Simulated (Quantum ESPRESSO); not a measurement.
## TePb: pressure against volume, fitted and tested on a withheld row

System: TePb, 1 Te and 1 Pb in the cell, space group Fm-3m. From the study “TePb (Fm-3m): phonons against volume”.

Method: DFT PBE, scalar-relativistic, plane waves, GBRV ultrasoft pseudopotentials (Quantum ESPRESSO 7.5). Settings shared by all rows: cutoff 40 Ry, 8×8×8 k-mesh, fixed occupations, SCF threshold 1.00e-12 Ry. Imaginary modes appear at V/V0 = 1.015, 1.03 and 1.05, so too few stable volumes remain for a free-energy fit. The supercell is 7.7 Å across at its narrowest and was not tested against a larger one: only its own wavevectors are exact, and acoustic branches between them, with the entropy at low temperature, can be off.

Each row is one run; the cell is scaled evenly and the fractional positions agree within 0.0002.

The table, with one value held back (times on 8 MPI ranks of Arm Neoverse V2, shared host):

```
volume (Å³/atom)  pressure (GPa)   time
          34.277           1.256  4.5 s
          34.807           0.598  4.5 s
          35.337               ?  4.8 s
          35.867          -0.566  4.6 s
          36.397          -1.079  5.3 s
          37.104          -1.698  5.4 s
```

**Question.** Fit the rows given and predict the pressure at volume = 35.337 Å³/atom.

**Law.** The bulk modulus is B = −dP/d ln V, and it changes with volume, so the pressure is fitted as a parabola in u = ln(V/35.867). In symbols, P = c0 + c1 u + c2 u², with pressure in GPa.

**Fit.** Least squares on 5 rows gives c0 = -0.56621, c1 = -36.2761 and c2 = 85.8768.

```
volume (Å³/atom)          u  computed      fit  computed − fit
          34.277  -0.045343     1.256   1.2552          0.0008
          34.807  -0.029999     0.598   0.5993         -0.0013
          35.867          0    -0.566  -0.5662          0.0002
          36.397   0.014669    -1.079  -1.0799          0.0009
          37.104   0.033907    -1.698  -1.6975         -0.0005
```

At V = 35.867, where u = 0, the slope gives B = −dP/d ln V = 36.3 GPa. The fit crosses zero pressure at u = -0.0151, V = 35.33 Å³/atom.

**Prediction.** At volume = 35.337 Å³/atom, u = -0.014887, so the law predicts -0.0071 GPa. The computed value is -0.008 GPa, 0.0009 below the prediction. The row lies between fitted rows, so this is an interpolation. The miss is about equal to the rms residual of the fit, 0.0008.

[Logs are printed without paths, hosts, clocks, repeated set-up lines and the standing remarks that a program may print on its own settings, such as how far it seeks lower states.]

[Hosts, paths, dates, database ids (printed as entryN), source tags and the programs' standing remarks are cut or masked in the printed files.]

[A step with changed settings may run another functional than the one named; its input shows which.]
